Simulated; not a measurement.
**Angle-resolved view of bilayer T-SnS2**

Wanted: the bands by layer, the work function or ionisation potential, and valence spectra of bilayer T-SnS2.

Program: an electronic-structure code. Level of theory: DFT, PBEsol, plane-wave PAW, default files, scalar-relativistic, in the first sound run; inputs show where later runs differ. Results are calculated unless marked as measured.

Most raw output is cut from this account.

**1. Starting point**

The cell holds 6 atoms: 4 S and 2 Sn. Its edges and angles: a = 3.676 Å, b = 3.676 Å, c = 24.092 Å, α = 90.0°, β = 90.0°, γ = 120.0°. It derives from SnS2. How the cell was made: sheets cut from a layered crystal; 2 sheets. Regions: L1, 1 atom (1 S); L2, 1 atom (1 Sn); L3, 1 atom (1 S); rest, 3 atoms (2 S and 1 Sn). Vacuum lies along c.

**2. Relaxation**

Levels and vacuum steps follow bond lengths, so the atoms are relaxed first. A dispersion term is on, which sets the spacing of the sheets.

The input, input.yaml:

```yaml
crystal:
  lattice:
    - [3.67584688, 0.0, 0.0]
    - [-1.83792344, 3.183376779, 0.0]
    - [0.0, 0.0, 24.0915385915]
  atoms:
    - { symbol: S, position: [0.333333333, 0.666666667, 0.68868738] }
    - { symbol: Sn, position: [0.666666667, 0.333333333, 0.628049572] }
    - { symbol: S, position: [0.0, 0.0, 0.567397315] }
    - { symbol: S, position: [0.666666667, 0.333333333, 0.432602685] }
    - { symbol: Sn, position: [0.333333333, 0.666666667, 0.371964877] }
    - { symbol: S, position: [0.0, 0.0, 0.31131262] }
kpoints:
  mp_grid: { grid: [6, 6, 1] }
scf:
  occupations: { method: fermi_dirac, width: 0.02 }
  n_extra_bands: 8
hamiltonian:
  xc: pbesol
  pseudopotentials: { kind: paw }
  dispersion: d3bj
output:
  forces: true
  write_potential: true
  volumetric_format: []
relax:
  f_tol: 0.03
  max_steps: 45
  cell: { fix: [c, alpha, beta] }
```

Run with:

```
> dft run input.yaml --threads 2 --pin off --max-ram 4096MiB --backend cpu --events-out ev --progress --plain --runs-dir out
```

Wall time 22 s (2 threads of Intel Xeon Platinum 8175M at 2.50GHz (Skylake/Cascade Lake), shared host); peak memory 0.53 GiB; 43 s of CPU time.

The steps of the relaxation:

```csv
step,energy less that of the first step (eV),largest force component (eV/Å),pressure (GPa),volume (Å³)
1,0.0000,0.0733,-1.00,281.91
2,-0.0463,0.3341,-0.17,267.17
3,-0.0941,0.0299,0.16,272.66
4,-0.0945,0.0137,-0.01,273.92
5*,-0.0935,0.0141,-0.01,273.92
```

Relaxation steps marked * repeat the geometry before them on a plane-wave basis chosen anew for their cell, so energy and pressure can jump there.

Forces are held to the 6 operations that the run works with; a distortion that breaks them can't arise in this run.

```csv
cell as run,before,after,change
a (Å),3.676,3.623,-1.4 %
b (Å),3.676,3.623,-1.4 %
```

The atoms that moved most (Å, along periodic axes as changes of fractional coordinates times the final cell, across vacuum about the mean position):

```csv
atom,dx,dy,dz,length
S3,0.000,0.000,-0.289,0.289
S4,0.000,0.000,0.289,0.289
Sn5,0.000,0.000,0.274,0.274
Sn2,0.000,0.000,-0.273,0.273
S1,0.000,0.000,-0.258,0.258
S6,0.000,0.000,0.257,0.257
```

Final coordinates:

```xyz
6
Lattice="3.6234 0.0000 0.0000 -1.8117 3.1379 0.0000 0.0000 0.0000 24.0915" Properties=species:S:1:pos:R:3
S     0.0000    2.0920   16.3332
Sn    1.8117    1.0460   14.8579
S     0.0000    0.0000   13.3805
S     1.8117    1.0460   10.7110
Sn    0.0000    2.0920    9.2349
S     0.0000    0.0000    7.7575
```

Numbers from this step:

* free energy: -15443.0307 eV
* Fermi energy: 0.4988 eV
* symmetry operations: 6
* pressure: -0.01098 GPa
* gap on the k-mesh: 1.362 eV
* ionisation potential, upper face: 6.651 eV
* upper vacuum level less the lowest empty level (Kohn–Sham affinity): 5.290 eV
* ionisation potential, lower face: 6.651 eV

The relaxation ends with a largest force component of 0.014 eV/Å.

**3. Layer-resolved bands, DOS and potential**

The main run: bands along the zone's path, each state's share in the top and middle regions, the DOS and the planar potential.

The input, input.yaml:

```yaml
crystal:
  lattice:
    - [3.6233817178, 0.0, 0.0]
    - [-1.8116908589, 3.1379406152, 0.0]
    - [0.0, 0.0, 24.0915385915]
  atoms:
    - { symbol: S, position: [0.3333333333, 0.6666666667, 0.6779640379] }
    - { symbol: Sn, position: [0.6666666667, 0.3333333333, 0.6167259122] }
    - { symbol: S, position: [0.0, 0.0, 0.555402443] }
    - { symbol: S, position: [0.6666666667, 0.3333333333, 0.4445942182] }
    - { symbol: Sn, position: [0.3333333333, 0.6666666667, 0.3833274033] }
    - { symbol: S, position: [0.0, 0.0, 0.3220004344] }
kpoints:
  mp_grid: { grid: [12, 12, 1] }
scf:
  occupations: { method: fermi_dirac, width: 0.02 }
  n_extra_bands: 8
hamiltonian:
  xc: pbesol
  pseudopotentials: { kind: paw }
output:
  forces: true
  write_potential: true
  volumetric_format: []
  efg: { contact_densities: true }
  dos:
    projected: true
    de: 0.05
    e_range: [-30, 12]
    method: { smearing: { sigma: 0.12, scheme: gaussian } }
  eigenstates:
    kpoints:
      - [0.33333333, 0.33333333, 0.0]
      - [0.31666667, 0.31666667, 0.0]
      - [0.3, 0.3, 0.0]
      - [0.28333333, 0.28333333, 0.0]
      - [0.26666667, 0.26666667, 0.0]
      - [0.25, 0.25, 0.0]
      # [... 40 more points ...]
      - [0.36666667, 0.26666667, 0.0]
      - [0.35, 0.3, 0.0]
    e_range: [-8.0, 6.0]
    unfold:
      supercell_matrix: [[1, 0, 0], [0, 1, 0], [0, 0, 1]]
      layers:
        axis: 3
        edges: [0.145279, 0.402277, 0.454518, 0.545482, 0.597723, 0.854721]
```

Run time: 43 s. Hardware: 2 threads; peak memory 0.71 GiB.

This step gave:

| Property | Result |
| --- | --- |
| free energy | -15441.6031 eV |
| Fermi energy | 0.5008 eV |
| gap on the k-mesh | 1.363 eV |
| zero of energy | valence-band maximum |
| share of occupied states in no projected shell | 0.0058 of the occupied states in the window |
| ionisation potential, upper face | 6.656 eV |
| upper vacuum level less the lowest empty level (Kohn–Sham affinity) | 5.293 eV |
| ionisation potential, lower face | 6.656 eV |

A(k,E), total over k along the path and E. Zero: valence-band maximum.

Ten even steps from '0' (0.06 eV⁻¹) to '9' (6.88 eV⁻¹), each cell a mean:
```
000000024422222123332211220000
000000000231002321011222100000
000000000013332000000000000000
000000122222222210000000000000
333333221121112223200000000233
000000000001110000232100023100
000000000000000000012333310000
000000000000000000000001000000
000000000001110000000000000000
111222223468986555443322211111
444322356669997422234555554444
332223553463225774211111123333
001234212531112336532111100000
001331135200000121345566542100
123212341000000012111111243321
543333310000000001210000003445
654332000000000000132100001356
011100000011111000001333333210
000000012211111121000000000000
000001321111111112310000000000
000022000000000000022100000000
113310000000000000001333322211
```
Columns: k along the path (Å⁻¹) from 0 to 2.74; rows upwards: E (eV) from -7.00 to 5.17.

A(k,E), top over k along the path and E. Zero: valence-band maximum.

Values in eV⁻¹, 12 rows by 16 columns, each cell a mean:
```
0.08 0.12 0.14 0.18 0.57 0.65 0.38 0.47 0.57 0.49 0.49 0.50 0.49 0.41 0.10 0.07
0.05 0.06 0.07 0.10 0.17 0.35 0.53 0.48 0.19 0.08 0.05 0.06 0.07 0.05 0.04 0.05
0.48 0.48 0.47 0.46 0.41 0.42 0.46 0.44 0.44 0.47 0.21 0.06 0.05 0.11 0.43 0.48
0.05 0.05 0.05 0.05 0.04 0.06 0.11 0.08 0.05 0.09 0.37 0.49 0.48 0.44 0.11 0.05
0.05 0.05 0.07 0.10 0.12 0.15 0.20 0.18 0.15 0.13 0.11 0.11 0.13 0.08 0.05 0.05
0.58 0.53 0.47 0.55 0.93 1.26 1.85 1.57 0.83 0.68 0.75 0.81 0.82 0.75 0.55 0.56
0.44 0.49 0.68 0.86 0.70 1.02 0.44 0.73 1.18 0.97 0.49 0.28 0.24 0.29 0.48 0.46
0.13 0.44 0.46 0.50 0.77 0.14 0.06 0.08 0.38 0.47 0.74 0.90 0.94 0.82 0.45 0.14
1.05 0.73 0.71 0.59 0.10 0.04 0.03 0.03 0.06 0.36 0.33 0.11 0.09 0.24 0.65 1.02
0.41 0.42 0.26 0.07 0.13 0.25 0.27 0.26 0.19 0.08 0.25 0.46 0.46 0.47 0.48 0.44
0.05 0.05 0.12 0.46 0.43 0.30 0.28 0.29 0.36 0.48 0.26 0.07 0.08 0.07 0.05 0.05
0.19 0.43 0.45 0.10 0.03 0.03 0.03 0.03 0.03 0.05 0.31 0.48 0.40 0.38 0.29 0.18
```
Columns: k along the path (Å⁻¹) from 0 to 2.74; rows upwards: E (eV) from -7.00 to 5.17.

A(k,E), middle over k along the path and E. Zero: valence-band maximum.

Values in eV⁻¹, 12 rows by 16 columns, each cell a mean:
```
0.04 0.06 0.07 0.06 0.16 0.17 0.09 0.11 0.16 0.15 0.18 0.20 0.20 0.17 0.05 0.04
0.03 0.03 0.04 0.05 0.07 0.11 0.16 0.15 0.06 0.03 0.02 0.03 0.03 0.02 0.02 0.03
0.31 0.29 0.26 0.21 0.17 0.14 0.14 0.14 0.17 0.19 0.10 0.03 0.02 0.06 0.25 0.31
0.04 0.03 0.03 0.02 0.02 0.02 0.04 0.03 0.02 0.04 0.16 0.22 0.22 0.21 0.06 0.04
0.03 0.04 0.06 0.08 0.09 0.09 0.09 0.09 0.09 0.08 0.07 0.06 0.07 0.05 0.04 0.03
0.44 0.44 0.39 0.40 0.54 0.65 0.86 0.75 0.50 0.47 0.52 0.54 0.52 0.50 0.43 0.43
0.33 0.29 0.34 0.42 0.33 0.45 0.29 0.39 0.49 0.40 0.22 0.16 0.16 0.19 0.31 0.34
0.07 0.21 0.24 0.19 0.31 0.09 0.04 0.05 0.19 0.22 0.37 0.46 0.51 0.46 0.25 0.07
0.46 0.35 0.34 0.30 0.06 0.02 0.02 0.02 0.03 0.19 0.17 0.06 0.05 0.10 0.27 0.44
0.22 0.20 0.13 0.04 0.07 0.14 0.16 0.15 0.11 0.05 0.14 0.22 0.21 0.22 0.24 0.24
0.02 0.02 0.05 0.22 0.28 0.26 0.26 0.26 0.27 0.27 0.11 0.03 0.03 0.03 0.02 0.02
0.03 0.08 0.13 0.04 0.02 0.02 0.02 0.02 0.02 0.03 0.11 0.13 0.11 0.09 0.06 0.03
```
Columns: k along the path (Å⁻¹) from 0 to 2.74; rows upwards: E (eV) from -7.00 to 5.17.

Peaks of A(k,E) at the labelled points: for each region the eleven nearest the zero at most, each over 6 % of that point's highest, and the highest may be left out; weight and spread sum the levels within three half widths or 0.3 eV, so near peaks share levels. Peaks of the spectral function, the first 40 of 66 rows:

```csv
point,weight on,E (eV),A (1/eV),weight near the peak,rms spread of levels (eV)
K,total,-3.92,6.106,4,0.152
K,total,-3.66,4.392,6,0.273
K,total,-3.38,5.178,3,0.13
K,total,-1.18,2.948,3,0.165
K,total,-0.86,4.84,4,0.276
K,total,-0.44,2.719,3,0.202
K,total,2.62,3.889,2,0.048
K,top,-3.92,1.634,1.226,0.168
K,top,-3.64,1.423,1.689,0.265
K,top,-3.38,1.307,0.867,0.139
K,top,-1.18,0.804,0.937,0.16
K,top,-0.86,1.581,1.123,0.241
K,top,-0.46,0.601,0.867,0.172
K,top,2.66,1.242,0.586,0.015
K,middle,-3.94,0.961,0.598,0.134
K,middle,-3.38,0.521,0.279,0.129
K,middle,-1.18,0.674,0.674,0.165
K,middle,-0.86,1.059,0.868,0.272
K,middle,-0.44,0.538,0.633,0.199
K,middle,2.62,0.737,0.379,0.048
Γ,total,-5.54,2.219,1,0
Γ,total,-4.76,2.231,1,0
Γ,total,-1.58,2.458,1,0
Γ,total,-0.52,9.327,9,0.206
Γ,total,-0.2,9.28,9,0.206
Γ,total,2.26,2.333,1,0
Γ,total,3.04,2.47,1,0
Γ,total,3.7,3.862,2,0.061
Γ,top,-5.54,0.633,0.284,0
Γ,top,-4.76,0.731,0.33,0
Γ,top,-1.58,0.692,0.284,0
Γ,top,-0.5,2.404,2.426,0.192
Γ,top,-0.22,2.881,2.426,0.192
Γ,top,2.26,0.697,0.299,0
Γ,top,3.04,0.775,0.319,0
Γ,top,3.7,1.02,0.52,0.06
Γ,middle,-5.54,0.645,0.296,0
Γ,middle,-4.76,0.406,0.178,0
Γ,middle,-1.58,0.539,0.234,0
Γ,middle,-0.44,1.194,1.134,0.205
```

The DOS has structure finer than the step of the table below, so its rows give means over 2 eV, whole bins alone (the curve runs from -22.7 to 5.07 eV). Peaks (eV: height): total -20.7: 72.7, -11.1: 9.23; S 3p -2.4: 4.00, -0.9: 7.28, -0.3: 8.24, 2.6: 2.43; S 3s -11.1: 7.95; Sn 5p -11.8: 1.02, -4.3: 1.15, -3.2: 0.891, -2.4: 1.10; Sn 5s -13.5: 0.373, -6.9: 1.80, -5.8: 0.726, 2.6: 1.48.

DOS against E, zero at the valence-band maximum; means over each step; values in states/eV/cell:

```csv
E (eV),total,S 3p,S 3s,Sn 5p,Sn 5s,Sn 4d
-20,9.74,0.0293,0.0214,0.00385,5.5e-4,9.68
-18,0,0,0,0,0,0
-16,0,0,0,0,0,0
-14,0.498,0.0256,0.281,0.0556,0.134,4.0e-4
-12,3.31,0.0660,2.49,0.563,0.161,0.0231
-10,0.191,0.00186,0.166,0.0160,0.00411,0.00256
-8,0.241,0.0920,0.0132,2.7e-4,0.134,3.0e-4
-6,1.66,0.637,0.298,0.00766,0.703,0.00208
-4,2.48,1.59,0.150,0.663,0.0410,0.00428
-2,4.06,3.21,0.117,0.632,0.0323,0.00836
0,3.56,3.39,0.0277,0.0741,0.0119,0.0166
2,1.79,0.987,0.0229,0.0585,0.629,9.5e-4
4,1.000,0.240,0.118,0.442,0.0806,1.7e-4
```

Simulated valence spectra by photon energy, shown to 13 eV, since a deeper line would dwarf them at some energies; the 100 % can be that line's tail at the edge; this run's widths, added to any smearing of the DOS itself: Gaussian 0.2 eV, Lorentzian 0.1 eV plus 0.05 an eV of depth. The intensity by binding energy, zero at the valence-band maximum; values in % of the maximum within 13 eV:

```csv
binding energy (eV),150 eV,1486.7 eV,2984.3 eV,8047.8 eV
-1.0,1.56,2.00,1.42,0.924
-0.5,3.52,3.29,2.21,1.35
0.0,47.9,30.5,17.9,8.66
0.5,93.7,60.4,36.3,18.9
1.0,75.8,48.7,30.5,17.6
1.5,41.6,30.2,20.7,14.2
2.0,43.9,36.0,27.2,21.4
2.5,51.1,44.1,34.5,28.4
3.0,33.7,31.4,25.4,21.9
3.5,27.7,27.6,22.9,20.1
4.0,26.4,27.8,23.5,21.0
4.5,23.0,26.0,22.8,21.6
5.0,11.7,18.0,17.6,20.4
5.5,15.5,26.0,26.8,34.1
6.0,13.5,24.6,26.4,35.9
6.5,15.2,28.5,31.6,45.4
7.0,15.9,30.1,33.9,50.4
7.5,4.74,10.4,10.8,14.3
8.0,2.30,6.45,6.03,6.47
8.5,1.93,6.17,5.52,5.25
9.0,2.09,6.96,6.20,5.62
9.5,2.75,8.90,8.07,7.31
10.0,4.50,13.5,12.6,11.8
10.5,10.4,28.2,27.4,26.6
11.0,32.5,82.0,81.7,81.4
11.5,36.5,91.9,92.2,92.5
12.0,25.8,66.9,67.4,68.8
12.5,17.1,46.5,46.8,48.9
```

Maxima picked by a test of local sharpness, so broad peaks and shoulders can be missing; peaks within 0.45 eV of a curve's cut are left out. Valence peaks, by row:

```csv
photon energy (eV),binding energy (eV),height (% of the maximum within 13 eV),main shell,its share (%)
150,20.75,73.52,Sn 4d,98.73
150,11.25,40.03,S 3s,94.16
150,6.852,17.73,S 3p,60.64
150,5.602,15.99,S 3p,56.54
150,4.202,28.12,S 3p,86.94
150,2.402,52.07,S 3p,92.2
150,0.9023,81.58,S 3p,97.99
150,0.3523,100,S 3p,98.59
1487,20.75,1161,Sn 4d,99.88
1487,11.25,100,S 3s,84.38
1487,6.852,33.34,Sn 5s,54.1
1487,5.652,27.3,S 3s,39.49
1487,4.252,30.12,S 3p,44.64
1487,2.402,44.58,S 3p,58.94
1487,0.9023,52.02,S 3p,82.34
1487,0.4023,63.33,S 3p,85.73
2984,20.75,795.8,Sn 4d,99.84
2984,11.25,100,S 3s,85.23
2984,6.852,37.58,Sn 5s,68.14
2984,5.652,28.53,Sn 5s,45.91
2984,4.252,25.82,Sn 5p,42.23
2984,2.452,34.79,S 3p,40.95
2984,0.9023,32.16,S 3p,72.38
2984,0.4023,37.72,S 3p,78.46
8048,20.75,358.8,Sn 4d,99.65
8048,11.25,100,S 3s,85.37
8048,6.852,55.75,Sn 5s,83.5
8048,5.752,37.27,Sn 5s,66.33
8048,4.302,23.47,Sn 5p,53.29
8048,2.452,28.6,Sn 5p,50.93
8048,0.9023,18.04,S 3p,51.87
8048,0.4523,19.24,S 3p,61.03
```

The planar mean, electrostatic potential oscillates, so the rows of the table below give means over windows of 1 Å about each position, cut where the curve ends. Its maxima inside the range that stand out by 2 % of the span (Å: eV): 9.2: -0.920, 12.0: 5.49, 14.9: -0.946. Its minima: 8.0: -5.05, 10.4: -5.10, 13.7: -5.13, 16.1: -5.10.

From the valence-band maximum. The planar mean, electrostatic potential by z; means over each step:

z (Å), planar mean, electrostatic potential (eV) and a bar from the least value:
```
        0       6.66 ##############################
        1       6.66 ##############################
        2       6.66 ##############################
        3       6.66 ##############################
        4       6.66 ##############################
        5       6.66 ##############################
        6       6.42 #############################
        7       2.07 ##################
        8      -4.62 
        9      -2.37 ######
       10      -4.25 #
       11      -2.25 #######
       12       4.81 #########################
       13      -1.53 ########
       14      -4.50 #
       15      -2.24 #######
       16      -4.75 
       17       1.21 ################
       18       6.31 #############################
       19       6.63 ##############################
       20       6.65 ##############################
       21       6.65 ##############################
       22       6.65 ##############################
       23       6.65 ##############################
```

The intensity has structure finer than the step of the table below, so its rows give means over 2 eV, whole bins alone (the curve runs from -22.7 to 1.47 eV). Peaks (eV: height): S K-beta -0.5: 99.8; S K-beta, E along x -0.5: 88.0; S K-beta, E along y -0.5: 88.0; S K-beta, E along z -0.6: 124; S L2,3 -11.3: 99.8.

Shapes are the site's partial DOS without matrix elements, which overweights lines from ligand s bands. Table of intensity by emission energy less the core level's binding energy, zero at the valence-band maximum; means over each step; values in % of the unpolarised maximum:

```csv
emission energy less the core level's binding energy (eV),S K-beta,"S K-beta, E along x","S K-beta, E along y","S K-beta, E along z","S L2,3"
-20,0.429,0.425,0.425,0.437,0.763
-18,0.247,0.240,0.240,0.262,0.672
-16,0.325,0.302,0.302,0.372,1.59
-14,0.844,0.657,0.657,1.22,12.8
-12,1.46,1.25,1.25,1.88,65.6
-10,1.24,1.27,1.27,1.19,21.1
-8,4.52,5.54,5.54,2.48,3.11
-6,13.6,13.9,13.9,13.0,10.1
-4,32.4,34.4,34.4,28.6,5.98
-2,63.2,61.4,61.4,66.6,4.50
0,59.6,52.9,52.9,73.0,1.28
```

Sums over each group's atoms; left-over states aren't shared out by site. Site centres, by row:

```csv
group,element,shell,occupied states,centre of occupied part (eV),centre up to the window's top (eV)
layer 1,S,3s,1.782,-10.6,-9.907
layer 1,S,3p,4.526,-2.218,-1.587
layer 2,Sn,5s,1.221,-7.757,-3.991
layer 2,Sn,5p,2.015,-5.849,-3.286
layer 2,Sn,4d,9.998,-20.69,-20.68
layer 3,S,3s,1.785,-10.61,-9.914
layer 3,S,3p,4.518,-2.325,-1.696
other layers,S,3s,3.567,-10.57,-9.893
other layers,S,3p,9.043,-2.243,-1.62
other layers,Sn,5s,1.222,-7.719,-3.965
other layers,Sn,5p,2.017,-5.803,-3.347
other layers,Sn,4d,9.997,-20.65,-20.65
```

Window up to 5.1 eV. Shell moments, by row:

```csv
element,shell,occupied states an atom,centre of occupied part (eV),rms width of occupied part (eV),centre up to the window's top (eV),rms width up to the window's top (eV)
S,3s,1.783,-10.59,2.998,-9.902,4.288
S,3p,4.522,-2.257,2.335,-1.631,2.768
Sn,5s,1.221,-7.738,3.072,-3.978,5.508
Sn,5p,2.016,-5.826,4.33,-3.316,5.837
Sn,4d,9.998,-20.67,1.18,-20.67,1.206
```

The spectra weight each projected shell by its atomic cross section (Dirac–Hartree–Slater) and angular factor, for unpolarised light with the analyser at 54.7° from the beam. Broadening, on top of any smearing of the DOS itself: a Gaussian of 0.2 eV and a Lorentzian of 0.1 eV plus 0.05 times the binding energy (full widths), Fermi edge at 77 K. Each atom is damped by exp[−depth/(λ cos θ)], θ = 0° from the normal, λ from the universal curve. Curves are cut 10 eV under the photon energy, above any shell that the free atom's threshold puts out of reach, or at the lower edge of the window: 22.8 eV at 150 eV, 22.8 eV at 1486.7 eV, 22.8 eV at 2984.3 eV and 22.8 eV at 8047.8 eV. Dipole terms alone, which is rough above 3 keV; no background, satellites or final-state effects.

Share of each shell in the spectrum's area (%), by photon energy:

```csv
shell,150 eV,1486.7 eV,2984.3 eV,8047.8 eV
S 3s,18.8,8.1,11.3,19.6
S 3p,51.0,5.4,4.0,2.8
Sn 5s,1.9,1.7,3.4,10.7
Sn 5p,1.2,1.7,2.9,5.8
Sn 4d,27.1,83.1,78.4,61.1
```

[end of part 1 of 2]

[Logs are printed without paths, hosts, clocks, repeated set-up lines and the standing remarks that a program may print on its own settings, such as how far it seeks lower states.]

[Hosts, paths, dates, database ids (printed as entryN), source tags and the programs' standing remarks are cut or masked in the printed files.]

[Maps of the electrostatic potential energy from the program leave out the sawtooth potential of an applied field or a dipole correction, so their vacuum need not be flat; work functions include it.]
